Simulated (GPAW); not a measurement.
# Local fields in the dielectric function of AlN (F-43m), part 2 of 2

Wanted: the dielectric function of AlN (F-43m), with cost.

GPAW 26.7.0; LDA and many-body steps on it, plane waves.

So far. Step 3 (RPA response): The static value is 4.45. Step 4 (ALDA response): The static value is 4.54.

### Step 5. RPA response, fewer bands (12×12×12 mesh, 9 bands, screening to 50 eV, broadening 0.2 eV)

This step: linear response, RPA, on LDA, plane waves, PAW.

File run.py:

```python
import json
import numpy as np
from gpaw.mpi import world
from gpaw.response.df import DielectricFunction

df = DielectricFunction('full.gpw',
    ecut=50,
    nbands=9,
    eta=0.2,
    frequencies={'type': 'nonlinear', 'domega0': 0.05, 'omega2': 10.0},
    intraband=False,
    txt='df.txt')
res = {'optical': {}, 'eels': []}
for d in 'x':
    y0, y = df.get_dielectric_function(direction=d, xc='RPA', filename=None)
    res['optical'][d] = [y0.real, y0.imag, y.real, y.imag]
res['w'] = df.get_frequencies()
for q_c in []:
    res['eels'].append(df.get_eels_spectrum(q_c=q_c, xc='RPA', filename=None))

if world.rank == 0:
    with open('result.json', 'w') as f:
        json.dump(res, f, default=lambda x: x.tolist())
```

Launch:

```bash
> mpirun -n 4 gpaw python run.py
```

Numbers of over 12 decimals in the logs are rounded to 6 here.

Log:

```text
Using integrator: PointIntegrator
NonLinearFrequencyDescriptor(from 0.000 to 33.043 eV, 280 points)
Nonperiodic BCs:  [False False False]
Using integrator: PointIntegrator
NonLinearFrequencyDescriptor(from 0.000 to 33.043 eV, 280 points)
Nonperiodic BCs:  [False False False]

Calculating chi0 body with:
    Ground state adapter containing:
    Number of spins: 1
    Number of kpoints: 1728
    Number of irreducible kpoints: 72
    Number of completely occupied states: 4
    Number of partially occupied states: 4
    Occupied states memory: 0.35595703125 M / cpu

    Linear response parametrization:
    q_c: [0.0, 0.0, 0.0]
    Number of frequency points: 280
    Planewave cutoff: 50.0
    Number of bands: 9
    Number of planewaves: 15
    Broadening (eta): 0.2
    comm.size: 4
    kncomm.size: 4
    blockcomm.size: 1

    Memory estimate of potentially large arrays:
        chi0_wGG: 0.961304 M / cpu
Integrating chi0 body.

Symmetries of q_c:
    Direct symmetries (Uq -> q): 24
    Indirect symmetries (TUq -> q): 24
In total 48 allowed symmetries.

  [... matrices ...]
72 groups of equivalent kpoints. 95.833333% reduction.

Integral kind: spectral function

Calculating chi0 optical extensions with:
    Ground state adapter containing:
    Number of spins: 1
    Number of kpoints: 1728
    Number of irreducible kpoints: 72
    Number of completely occupied states: 4
    Number of partially occupied states: 4
    Occupied states memory: 0.35595703125 M / cpu

    Linear response parametrization:
    Number of frequency points: 280
    Planewave cutoff: 50.0
    Number of bands: 9
    Number of planewaves: 15
    Broadening (eta): 0.2
Integrating chi0 head and wings.

Symmetries of q_c:
    Direct symmetries (Uq -> q): 24
    Indirect symmetries (TUq -> q): 24
In total 48 allowed symmetries.

  [... matrices ...]
72 groups of equivalent kpoints. 95.833333% reduction.

Integral kind: spectral function wings
```

Elapsed: 3.4 s, on 4 MPI ranks of Arm Neoverse V1, shared host; peak memory 0.49 GiB.

This step gave:

```yaml
eps_at_zero_frequency: 4.396
the_same_without_local_fields: 4.625
```

### Step 6. RPA response, scissors (12×12×12 mesh, 27 bands, screening to 50 eV, broadening 0.2 eV)

Changes to run.py since step 5:

```diff
@@ -7,3 +7,3 @@
     ecut=50,
-    nbands=9,
+    nbands=27,
     eta=0.2,
@@ -11,2 +11,3 @@
     intraband=False,
+    eshift=1.5,
     txt='df.txt')
```

Launch:

```bash
> mpirun -n 4 gpaw python run.py
```

Log:

```text
Using integrator: PointIntegrator
NonLinearFrequencyDescriptor(from 0.000 to 74.777 eV, 366 points)
Nonperiodic BCs:  [False False False]
Using integrator: PointIntegrator
NonLinearFrequencyDescriptor(from 0.000 to 74.777 eV, 366 points)
Nonperiodic BCs:  [False False False]

Calculating chi0 body with:
    Ground state adapter containing:
    Number of spins: 1
    Number of kpoints: 1728
    Number of irreducible kpoints: 72
    Number of completely occupied states: 4
    Number of partially occupied states: 4
    Occupied states memory: 0.35595703125 M / cpu

[...]
Number of spins: 1
    Number of kpoints: 1728
    Number of irreducible kpoints: 72
    Number of completely occupied states: 4
    Number of partially occupied states: 4
    Occupied states memory: 0.35595703125 M / cpu

    Linear response parametrization:
    Number of frequency points: 366
    Planewave cutoff: 50.0
    Number of bands: 27
    Number of planewaves: 15
    Broadening (eta): 0.2
Integrating chi0 head and wings.

Symmetries of q_c:
    Direct symmetries (Uq -> q): 24
    Indirect symmetries (TUq -> q): 24
In total 48 allowed symmetries.

  [... matrices ...]
72 groups of equivalent kpoints. 95.833333% reduction.

Integral kind: spectral function wings
```

It took 3.9 s on 4 MPI ranks; peak memory 0.49 GiB; 15 s of CPU time.

This step gave:

```yaml
eps_at_zero_frequency: 3.948
the_same_without_local_fields: 4.197
```

The static value is 3.95.

### Step 7. RPA response, q off the mesh (12×12×12 mesh, 27 bands, screening to 30 eV, broadening 0.2 eV)

Changes to run.py since step 6:

```diff
@@ -6,3 +6,3 @@
 df = DielectricFunction('full.gpw',
-    ecut=50,
+    ecut=30,
     nbands=27,
@@ -11,3 +11,2 @@
     intraband=False,
-    eshift=1.5,
     txt='df.txt')
@@ -18,3 +17,3 @@
 res['w'] = df.get_frequencies()
-for q_c in []:
+for q_c in [[0.137, 0, 0]]:
     res['eels'].append(df.get_eels_spectrum(q_c=q_c, xc='RPA', filename=None))
```

Launch:

```bash
> mpirun -n 4 gpaw python run.py
```

Log:

```text
Using integrator: PointIntegrator
NonLinearFrequencyDescriptor(from 0.000 to 74.777 eV, 366 points)
Nonperiodic BCs:  [False False False]
Using integrator: PointIntegrator
NonLinearFrequencyDescriptor(from 0.000 to 74.777 eV, 366 points)
Nonperiodic BCs:  [False False False]

Calculating chi0 body with:
    Ground state adapter containing:
    Number of spins: 1
    Number of kpoints: 1728
    Number of irreducible kpoints: 72
    Number of completely occupied states: 4
    Number of partially occupied states: 4
    Occupied states memory: 0.35595703125 M / cpu

[...]
Number of frequency points: 366
    Planewave cutoff: 30.0
    Number of bands: 27
    Number of planewaves: 11
    Broadening (eta): 0.2
    comm.size: 4
    kncomm.size: 4
    blockcomm.size: 1

    Memory estimate of potentially large arrays:
        chi0_wGG: 0.675751 M / cpu
Integrating chi0 body.

Symmetries of q_c:
    Direct symmetries (Uq -> q): 6
    Indirect symmetries (TUq -> q): 0
In total 6 allowed symmetries.

  [... matrices ...]
364 groups of equivalent kpoints. 78.935185% reduction.

Integral kind: spectral function

--- the script ended with ---
ValueError: Requested k-point is not on the grid. Please check that your q-points of interest are commensurate with the k-point grid.
```

Elapsed: 14 s, on 4 MPI ranks; peak memory 0.85 GiB.

The run stopped with an error after 14 s.

The program's words: ValueError: Requested k-point is not on the grid. Please check that your q-points of interest are commensurate with the k-point grid.

The fault put into this input: q off the mesh.

### Step 8. The runs together

Times are wall times on 4 MPI ranks of Arm Neoverse V1, shared host, good to a factor of about two.

| run | ε(0) | without local fields | time |
| --- | --- | --- | --- |
| RPA response | 4.45 | 4.75 | 12 s |
| ALDA response | 4.54 | 4.75 | 5.1 s |
| RPA response, fewer bands (12×12×12 mesh, 9 bands, screening to 50 eV, broadening 0.2 eV) | 4.40 | 4.63 | 3.4 s |
| RPA response, scissors (12×12×12 mesh, 27 bands, screening to 50 eV, broadening 0.2 eV) | 3.95 | 4.20 | 3.9 s |

### Step 9. Outcome

| Quantity | Value |
| --- | --- |
| RPA response | ε(0) 4.45 |
| ALDA response | ε(0) 4.54 |
| RPA response, fewer bands (12×12×12 mesh, 9 bands, screening to 50 eV, broadening 0.2 eV) | ε(0) 4.40 |
| RPA response, scissors (12×12×12 mesh, 27 bands, screening to 50 eV, broadening 0.2 eV) | ε(0) 3.95 |

**Reading.** In the optical limit the electronic ε(0) is 4.45, against 4.75 without local fields. ALDA response: ε(0) = 4.54. RPA response, fewer bands (12×12×12 mesh, 9 bands, screening to 50 eV, broadening 0.2 eV): ε(0) = 4.40. RPA response, scissors (12×12×12 mesh, 27 bands, screening to 50 eV, broadening 0.2 eV): ε(0) = 3.95. ε(0) converges slowly with a Γ-centred mesh, and this one is not shown settled. Unless a shift is named, the levels are those of the density functional, and only a kernel with a long-range part can bind an exciton.

[Paths, hosts, dates, memory and timing lines, banners, echoed tables and standing remarks are left out of the program output.]

[Logs are printed without paths, hosts, clocks, repeated set-up lines and the standing remarks that a program may print on its own settings, such as how far it seeks lower states.]

[Runs of the session that timed out or met a known fault of the program may be left out.]

[Hosts, paths, dates, database ids (printed as entryN), source tags and the programs' standing remarks are cut or masked in the printed files.]
